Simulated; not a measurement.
## BAs (F-43m): optical mode 1 T2, doublet against strain, fitted and tested on a withheld row

System: BAs (F-43m), 1 B and 1 As in the cell. From the study “BAs (F-43m) under biaxial strain in the (111) plane”.

Method: DFT LDA, scalar-relativistic, plane waves, PAW; PAW set soft_1. Settings shared by all rows: cutoff 420 eV. These are harmonic frequencies at zero temperature: anharmonic shifts, linewidths and thermal expansion are left out. The PAW files were made for PBE; the program adapts parts of them to the functional of the run, but their partial waves stay those of PBE, an approximation that was not tested in this session. Only the zone centre was solved, so an instability at another wavevector cannot show here.

Without the LO-TO term; optical modes are counted from below at rest and tracked from member to member by their patterns, and modes that stay within 0.3 cm⁻¹ of each other stand once; labels, where given, are those at rest; the edges not held and the atoms are relaxed in each cell.

The table, with one value held back:

```csv
strain (%),"optical mode 1 T2, doublet (cm⁻¹)"
-4,762.5
-3,747.5
-2,732.0
-1,716.1
0,699.9
1,683.5
2,666.9
3,?
4,633.4
```

Choose a law, fit it, and give the withheld optical mode 1 T2, doublet (strain = 3 %).

**Law.** A mode that keeps its pattern shifts smoothly with strain, linearly at first; a cubic holds the slope and its change. In symbols, ω = c0 + c1 x + c2 x² + c3 x³, x in %, with optical mode 1 T2, doublet in cm⁻¹.

**Fit.** Least squares on 8 rows gives c0 = 699.926, c1 = -16.323, c2 = -0.1229 and c3 = 0.011497.

```csv
strain (%),computed,fit,computed − fit
-4,762.5,762.52,-0.02
-3,747.5,747.48,0.02
-2,732.0,731.99,0.01
-1,716.1,716.11,-0.01
0,699.9,699.93,-0.03
1,683.5,683.49,0.01
2,666.9,666.88,0.02
4,633.4,633.40,0.00
```

At zero strain the mode shifts by -16.3 cm⁻¹, or -2.33 %, for each percent of strain.

**Prediction.** At strain = 3 % the law predicts 650.16 cm⁻¹. The computed value is 650.2 cm⁻¹, within one unit of its last digit of the prediction. The row lies between fitted rows, so this is an interpolation. The miss is of the size of the rounding of the printed values.

Wall times in the study that this comes from, which may hold more runs than are used here (LDA, BAs, 2 atoms, cutoff 420 eV), all on 4 threads of Intel Xeon at 2.50GHz (Skylake/Cascade Lake), shared host:

| run | k-mesh | runs | wall time |
| --- | --- | --- | --- |
| cell relaxation | 10×10×10 | 1 | 11 s |
| cell relaxation | 12×12×12 | 9 | 10 to 24 s each |
| DFPT phonons | 12×12×12 | 9 | 62 to 73 s each |

[Logs are printed without paths, hosts, clocks, repeated set-up lines and the standing remarks that a program may print on its own settings, such as how far it seeks lower states.]

[Hosts, paths, dates, database ids (printed as entryN), source tags and the programs' standing remarks are cut or masked in the printed files.]
